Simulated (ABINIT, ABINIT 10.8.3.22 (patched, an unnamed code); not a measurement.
# CsI (Pm-3m): G0W0 on several meshes in ABINIT

Wanted: mesh dependence and cost of G0W0 for CsI (Pm-3m).

Method: LDA and many-body steps on it, plane waves, in ABINIT 10.8.3.22 (patched build).

Most raw output is cut from this account.

### 1. Starting point

It takes space group Pm-3m (No. 221, cubic). Conventional cell: a = 4.567 Å, b = 4.567 Å, c = 4.567 Å, α = 90.00°, β = 90.00°, γ = 90.00°. Cs has 8 I at 3.95 Å nearest. I has 8 Cs at 3.95 Å nearest. Farther neighbours and most contacts between anions are not listed.

The cell and positions come from the Crystallography Open Database and are kept as given unless a step says otherwise. Spin-orbit coupling is left out unless a step names it.

### 2. Empty states on the mesh, 2×2×2 mesh, 178 bands

This step: ABINIT 10.8.3.22 (patched build); DFT, LDA, plane waves, norm-conserving pseudopotentials.

The sums over transitions need many empty states on a uniform mesh; this step solves for them.

Contents of run.abi:

```
acell 3*1.0 Angstrom
rprim 
  4.566700000000 0.000000000000 0.000000000000
  0.000000000000 4.566700000000 0.000000000000
  0.000000000000 0.000000000000 4.566700000000
ntypat 2
znucl 55 53
natom 2
typat 1 2
xred 
  0.000000000000 0.000000000000 0.000000000000
  0.500000000000 0.500000000000 0.500000000000
pp_dirpath "pseudos"
pseudos "Cs.upf, I.upf"
ecut 31
ngkpt 2 2 2
nshiftk 1
shiftk 0 0 0
kptopt 1
chksymbreak 0
iscf -2
irdden 1
istwfk *1
nband 178
nbdbuf 16
tolwfr 1e-09
nstep 60
prtvol 0
indata_prefix "in"
outdata_prefix "out"
tmpdata_prefix "tmp"
```

Run with:

```console
> abinit run.abi > log
```

Run time: 2.3 min. Hardware: 1 MPI rank of Arm Neoverse V1, shared host; peak memory 0.14 GiB.

This step gave:

- gap: 3.524 eV
- k of the valence top: 0.5, 0.5, 0
- k of the conduction bottom: 0, 0, 0
- least direct gap: 3.612 eV
- k points computed: 4
- lowest point of the top converged band, above the valence top: 71.8971 eV

On this mesh the gap is 3.524 eV.

The density comes from a self-consistent run that is not shown.

### 3. Screening, 2×2×2 mesh, 71 bands, screening to 114.3 eV

The RPA dielectric matrix is built and inverted for each q.

This step: RPA screening on LDA, plane waves, norm-conserving pseudopotentials.

run.abi: that of step 2 with these lines changed.

```diff
@@ -20,10 +20,11 @@
 chksymbreak 0
-iscf -2
-irdden 1
 istwfk *1
-nband 178
-nbdbuf 16
-tolwfr 1e-09
-nstep 60
-prtvol 0
+occopt 1
+irdwfk 1
+optdriver 3
+nband 71
+ecuteps 4.2
+inclvkb 2
+awtr 1
+symchi 1
 indata_prefix "in"
```

Run with:

```console
> abinit run.abi > log
```

Run time: 11 s. Hardware: 1 MPI rank; peak memory 0.23 GiB.

This step gave:

```
ε∞ with local fields, on this mesh, along the program's q direction : 4.196
the same without local fields                                       : 5.016
plasma frequency                                                    : 15.22 eV
plane waves in the screening matrix                                 : 251
```

Local fields lower ε∞ by 16 %. On a Γ-centred mesh this coarse the value itself is usually too large, while a short band sum pulls it down.

### 4. 2×2×2

The self-energy is evaluated for the states that the input lists, and the levels follow from it, in one-shot runs by the linearised quasiparticle equation.

This step: G0W0 on LDA, plane waves, norm-conserving pseudopotentials.

run.abi: that of step 3 with these lines changed.

```diff
@@ -23,8 +23,17 @@
 irdwfk 1
-optdriver 3
+optdriver 4
 nband 71
+gwcalctyp 0
+ecutsigx 31
+symsigma 1
+nkptgw 2
+kptgw 
+  0.5000000000 0.5000000000 0.0000000000
+  0.0000000000 0.0000000000 0.0000000000
+bdgw 
+  6 10
+  6 11
 ecuteps 4.2
-inclvkb 2
-awtr 1
-symchi 1
+irdscr 1
+ppmodel 1
 indata_prefix "in"
```

Run with:

```console
> abinit run.abi > log
```

Elapsed: 15 s, on 1 MPI rank; peak memory 0.24 GiB.

This step gave:

```yaml
g0w0_gap_on_the_points_computed: 5.36 eV
starting_gap_on_the_mesh: 3.524 eV
k_of_the_valence_top: 0.5, 0.5, 0
k_of_the_conduction_bottom: 0, 0, 0
z_at_the_valence_top: 0.8
z_at_the_conduction_bottom: 0.836
least_direct_g0w0_gap_on_the_computed_points: 5.452 eV
```

The gap on the mesh goes from 3.52 eV to 5.36 eV, a correction of +1.84 eV.

### 5. Empty states on the mesh, 4×4×4 mesh, 77 bands

This step: DFT, LDA, plane waves, norm-conserving pseudopotentials.

run.abi: that of step 4 with these lines changed.

```diff
@@ -15,3 +15,3 @@
 ecut 31
-ngkpt 2 2 2
+ngkpt 4 4 4
 nshiftk 1
@@ -20,20 +20,10 @@
 chksymbreak 0
+iscf -2
+irdden 1
 istwfk *1
-occopt 1
-irdwfk 1
-optdriver 4
-nband 71
-gwcalctyp 0
-ecutsigx 31
-symsigma 1
-nkptgw 2
-kptgw 
-  0.5000000000 0.5000000000 0.0000000000
-  0.0000000000 0.0000000000 0.0000000000
-bdgw 
-  6 10
-  6 11
-ecuteps 4.2
-irdscr 1
-ppmodel 1
+nband 77
+nbdbuf 6
+tolwfr 1e-09
+nstep 60
+prtvol 0
 indata_prefix "in"
```

Run with:

```console
> abinit run.abi > log
```

The job ended after 1.8 min (1 MPI rank; peak memory 0.13 GiB).

Numbers from this step:

| Quantity | Value |
| --- | --- |
| gap | 3.524 eV |
| k of the valence top | 0.5, 0.5, 0 |
| k of the conduction bottom | 0, 0, 0 |
| least direct gap | 3.612 eV |
| k points computed | 10 |
| lowest point of the top converged band, above the valence top | 35.53 eV |

On this mesh the gap is 3.524 eV.

### 6. Screening, 4×4×4 mesh, 71 bands, screening to 114.3 eV

This step: RPA screening on LDA, plane waves, norm-conserving pseudopotentials.

run.abi: that of step 5 with these lines changed.

```diff
@@ -20,10 +20,11 @@
 chksymbreak 0
-iscf -2
-irdden 1
 istwfk *1
-nband 77
-nbdbuf 6
-tolwfr 1e-09
-nstep 60
-prtvol 0
+occopt 1
+irdwfk 1
+optdriver 3
+nband 71
+ecuteps 4.2
+inclvkb 2
+awtr 1
+symchi 1
 indata_prefix "in"
```

Run with:

```console
> abinit run.abi > log
```

Run time: 73 s. Hardware: 1 MPI rank; peak memory 0.44 GiB.

Numbers from this step:

- ε∞ with local fields, on this mesh, along the program's q direction: 3.269
- the same without local fields: 3.965
- plasma frequency: 15.22 eV
- plane waves in the screening matrix: 251

### 7. 4×4×4

This step: G0W0 on LDA, plane waves, norm-conserving pseudopotentials.

run.abi: that of step 6 with these lines changed.

```diff
@@ -23,8 +23,17 @@
 irdwfk 1
-optdriver 3
+optdriver 4
 nband 71
+gwcalctyp 0
+ecutsigx 31
+symsigma 1
+nkptgw 2
+kptgw 
+  0.5000000000 0.5000000000 0.0000000000
+  0.0000000000 0.0000000000 0.0000000000
+bdgw 
+  6 10
+  6 11
 ecuteps 4.2
-inclvkb 2
-awtr 1
-symchi 1
+irdscr 1
+ppmodel 1
 indata_prefix "in"
```

Run with:

```console
> abinit run.abi > log
```

Run time: 37 s. Hardware: 1 MPI rank; peak memory 0.48 GiB.

This step gave:

| Item | Value |
| --- | --- |
| G0W0 gap on the points computed | 5.509 eV |
| starting gap on the mesh | 3.524 eV |
| k of the valence top | 0.5, 0.5, 0 |
| k of the conduction bottom | 0, 0, 0 |
| Z at the valence top | 0.801 |
| Z at the conduction bottom | 0.843 |
| least direct G0W0 gap on the computed points | 5.609 eV |

Against G0W0 in ABINIT (2×2×2 mesh, 71 bands, screening to 114.3 eV, Godby-Needs plasmon pole), the gap moves by +0.149 eV.

### 8. Side by side

Times are wall times on 1 MPI rank of Arm Neoverse V1, shared host, good to a factor of about two. A run's time includes the screening step that it read.

| run | mesh | bands | screening cutoff (eV) | DFT gap (eV) | gap on the mesh (eV) | direct (eV) | ε∞ used | time |
| --- | --- | --- | --- | --- | --- | --- | --- | --- |
| 2×2×2 | 2×2×2 | 71 | 114.3 | 3.524 | 5.360 | 5.452 | 4.20 | 26 s |
| 4×4×4 | 4×4×4 | 71 | 114.3 | 3.524 | 5.509 | 5.609 | 3.27 | 1.8 min |

### 9. Outcome

```json
{
  "2×2×2": "5.360 eV",
  "4×4×4": "5.509 eV",
  "known limits": "not at the basis limit; no spin-orbit coupling; coarse k mesh"
}
```

4×4×4: +0.149 eV against 2×2×2. Bands and cutoff are finite, so the gap is not at the basis limit. The miss can reach some tenths of an eV and take either sign; the mesh is an error of its own. In the G0W0 runs levels were corrected at 2 k points alone, so a gap called «on the mesh» is the least over those, and an edge elsewhere would be missed. The 2×2×2 mesh is coarse for this cell, which bears on the long-range parts of exchange and screening. The many-body steps are scalar-relativistic: spin-orbit coupling is not in them.

[Paths, hosts, dates, memory and timing lines, banners, echoed tables and standing remarks are left out of the program output.]

[Logs are printed without paths, hosts, clocks, repeated set-up lines and the standing remarks that a program may print on its own settings, such as how far it seeks lower states.]

[Runs of the session that timed out or met a known fault of the program may be left out.]

[Hosts, paths, dates, database ids (printed as entryN), source tags and the programs' standing remarks are cut or masked in the printed files.]

[G0W0 gaps are taken among the corrected bands and points alone; a level outside them can change the order at an edge.]

[Where the unnamed code stands beside ABINIT at settings called matched, ABINIT's density can come from a denser mesh and the files from another edition; pairs whose starting gaps differed by over 0.03 eV were left out, so agreement reads better than it is.]
